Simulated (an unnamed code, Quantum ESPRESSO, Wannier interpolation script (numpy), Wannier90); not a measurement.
# Berry curvature and Hall response of Fe, part 3 of 4

Wanted: a Wannier model of Fe with spin–orbit coupling, checked against the run, and its Hall response.

Quantum ESPRESSO and Wannier90; PBEsol, plane waves, spinors with spin–orbit coupling; Wannier interpolation.

So far. Step 2 (The state with spin–orbit coupling): The run ends ferromagnetic, in the typed pattern.

The database entry behind the starting cell differs from later determinations by our own check (an axis about 0.7 % long against later determinations), so it need not match the best structure at ambient conditions.

## Step 9: Sums over the zone

Level of this step: Wannier interpolation of PBEsol plane-wave DFT on spinors with spin-orbit coupling, PseudoDojo norm-conserving fully relativistic potentials; rigid bands, intrinsic parts; majority spin along the axis (Wannier interpolation script (numpy)).

The Berry curvature peaks sharply where spin–orbit coupling splits states near the Fermi energy, so the sum is repeated on finer meshes, and a temperature smooths the occupation step.

A script takes Wannier90's subspace and gauge as they are, with no iterations of its own, and reads the exact spin matrices. Pairs of states closer than 0.02 eV are damped in the spin and orbital sums (the key broadening serves the optics alone). Meshes are rounded to multiples of the Wannier mesh, and the results are averaged over the point group, which imposes its zeros and equalities. The key l_leaves_out drops the listed p shells from the orbital operator. Vectors are given as (σ_yz, σ_zx, σ_xy). The axis is that of the majority spin, which the programs print as a positive magnetization (up less down electrons); the magnetic moment of electrons points against their spin, so papers that count along it give the other sign.

Contents of berry.in:

```
seed = w
model = wannier90
reduce_mesh = true
fermi_energy = 17.10999
temperature = 300
threads = 2
electrons = 8
moments = 0.000 0.000 2.328
meshes = 35 35 35  70 70 70  105 105 105
outer_window = 8.75 67.1
frozen_window = 8.75 20.11
l_leaves_out = 2  # p shells of the metals
broadening = 0.1
plane = -0.5 -0.0 -0.5  1 0 0  0 0 1
plane_points = 61
node_window = 0.2
node_mesh = 14
```

The run is started by

```console
$ python berry.py berry.in
```

The program printed:

```text
Wannier interpolation of Berry-phase quantities

 bands 38, functions 18, k-points 343 (7 7 7), neighbours 12
 states in the outer window: 30 to 37; frozen: 10 to 12
 subspace: Omega_I = 10.0749 A^2 [...]; least singular value of the projections 2.42e-01; [...]; share on the trial orbitals 0.9846
 total spread 18.3508 A^2
   n      centre (A)                     spread (A^2)
   1    0.0000    0.0000    0.0000     1.6202
   2    0.0000    0.0000    0.0000     1.6635
   3    0.0000    0.0000    0.0000     1.5865
   4    0.0000    0.0000    0.0000     1.6224
   5    0.0000    0.0000    0.0000     1.5862
   6    0.0000    0.0000    0.0000     1.6224
[...]
sums are averaged over 16 operations of the point group (8 with time reversal)
 Fermi level of the model for 8 electrons at 300 K: 17.1031 eV (-7 meV from the typed one)
 model ready after 6 s

 anomalous Hall conductivity at the Fermi level (S/cm)
   mesh            T = 0: yz          zx          xy    |  T: yz          zx          xy       seconds   points summed
   35   35   35          0.0         0.0      -807.0  |         0.0         0.0      -772.0       9.7     42875
   70   70   70          0.0         0.0      -854.1  |         0.0         0.0      -774.5       7.9     34986
  105  105  105          0.0         0.0      -809.6  |         0.0         0.0      -750.1      22.1     98784
 mesh 35 35 35: spin Hall z:xy x:yz y:zx      84.4     581.0     560.8; orbital    2004.9    2040.3    2016.6; Nernst   0.000   0.000  -0.490
 mesh 70 70 70: spin Hall z:xy x:yz y:zx      63.3     516.1     516.4; orbital    2029.0    2050.1    2044.7; Nernst   0.000   0.000  -0.981
 mesh 105 105 105: spin Hall z:xy x:yz y:zx      89.1     687.8     705.5; orbital    2026.6    2045.9    2037.3; Nernst   0.000   0.000  -0.829
 largest part removed by the averaging on the shifted mesh 35 35 35 (noise of model and mesh): ahc 25, shc 191, ohc 22

 at the Fermi level, T = 300 K: states below 8.000, density of states 1.122 /eV a cell
 anomalous Nernst conductivity yz zx xy (A/(m K)):     0.000     0.000    -0.829
 plasma energies xx yy zz (eV):    6.202    6.202    6.178
 spin moment of the model (muB):    0.000    0.000    2.308
 orbital moment about the atoms (muB):   0.0000   0.0000   0.0607
 spin Hall conductivity ((hbar/e) S/cm); rows current, columns field
   x         0.0        0.0        0.0
             0.0        0.0      687.8
             0.0     -705.5        0.0
   y         0.0        0.0     -687.8
             0.0        0.0        0.0
           705.5        0.0        0.0
   z         0.0       89.1        0.0
           -89.1        0.0        0.0
             0.0        0.0        0.0
 orbital (atom-centred) Hall conductivity ((hbar/e) S/cm); rows current, columns field
   x         0.0        0.0        0.0
             0.0        0.0     2045.9
             0.0    -2037.3        0.0
   y         0.0        0.0    -2045.9
             0.0        0.0        0.0
          2037.3        0.0        0.0
   z         0.0     2026.6        0.0
         -2026.6        0.0        0.0
             0.0        0.0        0.0
[...]
curvature map on 61 x 61 points: largest |Omega| x y z (A^2)       25.3       25.3       17.6

 touching points of neighbouring bands within 0.2 eV: 33 found (3 s; the search isn't exhaustive)
    k (fractional)              lower band  E-EF (eV)  Chern number
  -0.1595   0.1595   0.1786        8      -0.057 line or unresolved
   0.1595  -0.1595   0.1786        8      -0.057 line or unresolved
  -0.1225   0.1225  -0.1127        8      -0.095 line or unresolved
   0.1225  -0.1225  -0.1127        8      -0.095 line or unresolved
   0.0871  -0.0871   0.0938        8      -0.096 line or unresolved
  -0.0871   0.0871   0.0938        8      -0.096 line or unresolved
   0.0741  -0.0741  -0.0735        8      -0.093 line or unresolved
  -0.0741   0.0741  -0.0735        8      -0.093 line or unresolved
   0.0844  -0.0844   0.0906        8      -0.095 line or unresolved
  -0.1629   0.1629   0.1886        8      -0.055 line or unresolved
   0.1629  -0.1629   0.1886        8      -0.055 line or unresolved
   0.2120  -0.2120  -0.4020        7      -0.113 line or unresolved
  -0.2120   0.2120  -0.4020        7      -0.113 line or unresolved
  -0.2446   0.2446  -0.4890        7       0.160 line or unresolved
   0.2446  -0.2446  -0.4890        7       0.160 line or unresolved
  -0.1801   0.1801   0.1602        8      -0.056 line or unresolved
   0.1801  -0.1801   0.1602        8      -0.056 line or unresolved
  -0.4728  -0.4728   0.4728        6       0.024       +1
   0.0355   0.0355  -0.0355        9      -0.052       -1
   0.2442  -0.2442  -0.4846        7       0.156 line or unresolved
  -0.2442   0.2442  -0.4846        7       0.156 line or unresolved
   0.0765  -0.0765   0.0742        8      -0.093 line or unresolved
  -0.4339   0.4339   0.2299        7       0.030 line or unresolved
   0.4339  -0.4339   0.2299        7       0.030 line or unresolved
  -0.4256   0.4256  -0.2259        7      -0.003 line or unresolved
   0.4256  -0.4256  -0.2259        7      -0.003 line or unresolved
   0.4521  -0.4521   0.2371        7       0.092 line or unresolved
  -0.4521   0.4521   0.2371        7       0.092 line or unresolved
   0.2258  -0.2263  -0.4256        7      -0.002 line or unresolved
  -0.2263   0.2258  -0.4256        7      -0.002 line or unresolved
   0.2352  -0.2352   0.4468        7       0.075 line or unresolved
  -0.2352   0.2352   0.4468        7       0.075 line or unresolved
  -0.0355  -0.0355   0.0355        9      -0.052       +1

 done after 51 s
```

The job ended after 52 s (2 threads of Arm Neoverse V2, shared host; peak memory 0.5 GiB).

The model follows the run's bands within 1.5 eV of the Fermi energy to 6.5 meV r.m.s. and 52 meV at worst, inside the 50 and 400 meV that were set as limits.

On the meshes from coarse to fine the Hall conductivity along the spin axis at 300 K reads -772, -775 and -750 S/cm. The last step changes it by about 3 %.

On the meshes from coarse to fine the spin Hall component z:xy at 300 K reads 84, 63 and 89 (hbar/e) S/cm. The last step changes it by about 29 %, so the sum is not converged.

T = 300 K, mesh [105, 105, 105]. Table of anomalous Hall conductivity, xy by shift of the Fermi energy, zero at the neutral filling:

| shift of the Fermi energy (eV) | anomalous Hall conductivity, xy (S/cm) |
| --- | --- |
| -1.50 | 237 |
| -1.40 | 462 |
| -1.35 | 548 |
| -1.25 | 47.6 |
| -1.20 | -471 |
| -1.10 | -1105 |
| -1.00 | -1280 |
| -0.95 | -1404 |
| -0.85 | -186 |
| -0.75 | 430 |
| -0.70 | 366 |
| -0.60 | 335 |
| -0.55 | 300 |
| -0.45 | -169 |
| -0.35 | -390 |
| -0.30 | -419 |
| -0.20 | -554 |
| -0.10 | -793 |
| -0.05 | -803 |
| 0.00 | -750 |
| 0.05 | -695 |
| 0.10 | -693 |
| 0.20 | -603 |
| 0.30 | -408 |
| 0.35 | -427 |
| 0.45 | -399 |
| 0.55 | -418 |
| 0.60 | -401 |
| 0.70 | -375 |
| 0.75 | -370 |
| 0.85 | -372 |
| 0.95 | -362 |
| 1.00 | -350 |
| 1.10 | -368 |
| 1.20 | -399 |
| 1.25 | -393 |
| 1.35 | -413 |
| 1.40 | -422 |
| 1.50 | -452 |

Bands and moments of 0 K. The anomalous Nernst conductivity, xy by T:

| T (K) | anomalous Nernst conductivity, xy (A/(m K)) |
| --- | --- |
| 50 | -0.321 |
| 100 | -0.499 |
| 150 | -0.694 |
| 200 | -0.804 |
| 300 | -0.829 |
| 400 | -0.727 |
| 500 | -0.593 |

T = 300 K, mesh [105, 105, 105]. The spin Hall conductivity, z:xy by shift of the Fermi energy, zero at the neutral filling:

shift of the Fermi energy (eV), spin Hall conductivity, z:xy ((hbar/e) S/cm) and a bar from the least value:
```
    -1.50       -193 ##
    -1.40       -182 ##
    -1.30       -249 
    -1.20       -260 
    -1.10        -55 ######
    -1.00        231 ##############
    -0.90        793 ##############################
    -0.80        226 ##############
    -0.65        -60 ######
    -0.55        -24 #######
    -0.45         40 #########
    -0.35         97 ##########
    -0.25        125 ###########
    -0.15         82 ##########
    -0.05         74 ##########
     0.00         89 ##########
     0.05         67 #########
     0.15         27 ########
     0.25         -4 #######
     0.35        -76 #####
     0.45        -88 #####
     0.55        -94 #####
     0.65        -95 #####
     0.80        -83 #####
     0.90        -72 #####
     1.00        -55 ######
     1.10        -40 ######
     1.20        -27 #######
     1.30        -12 #######
     1.40         11 ########
     1.50         37 ########
```

The orbital current is built from atom-centred L of d and f shells and p of p-block atoms; its size, and at times its sign, hang on that choice and on the model.

T = 300 K, mesh [105, 105, 105]. Orbital Hall conductivity, z:xy against shift of the Fermi energy, zero at the neutral filling:

| shift of the Fermi energy (eV) | orbital Hall conductivity, z:xy ((hbar/e) S/cm) |
| --- | --- |
| -1.50 | 3911 |
| -1.35 | 3549 |
| -1.20 | 3323 |
| -1.05 | 3423 |
| -0.95 | 2933 |
| -0.80 | 2257 |
| -0.65 | 2164 |
| -0.50 | 2097 |
| -0.35 | 2117 |
| -0.20 | 2128 |
| -0.05 | 2070 |
| 0.00 | 2027 |
| 0.05 | 1987 |
| 0.20 | 1801 |
| 0.35 | 1679 |
| 0.50 | 1711 |
| 0.65 | 1714 |
| 0.80 | 1694 |
| 0.95 | 1666 |
| 1.05 | 1649 |
| 1.20 | 1618 |
| 1.35 | 1600 |
| 1.50 | 1616 |

Sign(Ω) log10(1 + |Ω|/Å²), Ω along z of the filled states over k along [1.0, 0.0, 0.0] and k along [0.0, 0.0, 1.0].

Ten even steps from '_' (-0.07) to '@' (0.82), each cell a mean:
```
::----::....................----..__......................::
..==@@--::::..................::..__........................
....--::::::..::::..........____............................
__..............................................____________
____..............................................__________
____................................................________
____..................................................______
____................::::::::..............................__
....................::==++==--::..............::::::........
....................::==@@@@****==::............::----::....
::--==..............::++@@==__::%%##--::............--%%--::
::--%%--............::--##%%::__==@@++::..............==--::
....::----::............::==****@@@@==::....................
........::::::..............::--==++==::....................
__..............................::::::::................____
______..................................................____
________................................................____
__________..............................................____
____________..............................................__
............................____..........::::..::::::--....
........................__..::..................::::--@@==..
::......................__..----....................::----::
```
Columns: k along [1.0, 0.0, 0.0] from -0.5 to 0.5; rows upwards: k along [0.0, 0.0, 1.0] from -0.5 to 0.5.

Touching points found near the Fermi energy:

| k1 | k2 | k3 | lower band of the model | E - EF (eV) | Chern number (0: line or unresolved) |
| --- | --- | --- | --- | --- | --- |
| -0.1595 | 0.1595 | 0.1786 | 8 | -0.057 | 0 |
| 0.1595 | -0.1595 | 0.1786 | 8 | -0.057 | 0 |
| -0.1225 | 0.1225 | -0.1127 | 8 | -0.095 | 0 |
| 0.1225 | -0.1225 | -0.1127 | 8 | -0.095 | 0 |
| 0.0871 | -0.0871 | 0.0938 | 8 | -0.096 | 0 |
| -0.0871 | 0.0871 | 0.0938 | 8 | -0.096 | 0 |
| 0.0741 | -0.0741 | -0.0735 | 8 | -0.093 | 0 |
| -0.0741 | 0.0741 | -0.0735 | 8 | -0.093 | 0 |
| 0.0844 | -0.0844 | 0.0906 | 8 | -0.095 | 0 |
| -0.1629 | 0.1629 | 0.1886 | 8 | -0.055 | 0 |
| 0.1629 | -0.1629 | 0.1886 | 8 | -0.055 | 0 |
| 0.212 | -0.212 | -0.402 | 7 | -0.113 | 0 |
| -0.212 | 0.212 | -0.402 | 7 | -0.113 | 0 |
| -0.2446 | 0.2446 | -0.489 | 7 | 0.16 | 0 |
| 0.2446 | -0.2446 | -0.489 | 7 | 0.16 | 0 |
| -0.1801 | 0.1801 | 0.1602 | 8 | -0.056 | 0 |
| 0.1801 | -0.1801 | 0.1602 | 8 | -0.056 | 0 |
| -0.4728 | -0.4728 | 0.4728 | 6 | 0.024 | 1 |
| 0.0355 | 0.0355 | -0.0355 | 9 | -0.052 | -1 |
| 0.2442 | -0.2442 | -0.4846 | 7 | 0.156 | 0 |
| -0.2442 | 0.2442 | -0.4846 | 7 | 0.156 | 0 |
| 0.0765 | -0.0765 | 0.0742 | 8 | -0.093 | 0 |
| -0.4339 | 0.4339 | 0.2299 | 7 | 0.03 | 0 |
| 0.4339 | -0.4339 | 0.2299 | 7 | 0.03 | 0 |
| -0.4256 | 0.4256 | -0.2259 | 7 | -0.003 | 0 |
| 0.4256 | -0.4256 | -0.2259 | 7 | -0.003 | 0 |
| 0.4521 | -0.4521 | 0.2371 | 7 | 0.092 | 0 |
| -0.4521 | 0.4521 | 0.2371 | 7 | 0.092 | 0 |
| 0.2258 | -0.2263 | -0.4256 | 7 | -0.002 | 0 |
| -0.2263 | 0.2258 | -0.4256 | 7 | -0.002 | 0 |
| 0.2352 | -0.2352 | 0.4468 | 7 | 0.075 | 0 |
| -0.2352 | 0.2352 | 0.4468 | 7 | 0.075 | 0 |
| -0.0355 | -0.0355 | 0.0355 | 9 | -0.052 | 1 |

(Part 3 of 4 ends here.)

[Logs and program files are shortened in this print: banners, set-up blocks, solver, clock and traceback lines can be left out without a mark of their own.]

[Logs are printed without paths, hosts, clocks, repeated set-up lines and the standing remarks that a program may print on its own settings, such as how far it seeks lower states.]

[Hosts, paths, dates, database ids (printed as entryN), source tags and the programs' standing remarks are cut or masked in the printed files.]

[Where a cell is said to come from a database of computed structures, the database is the Materials Project.]

[Lattice constants of own cells that a recipe calls measured were typed without a cited source.]

[This study's Quantum ESPRESSO runs used version 7.5.]
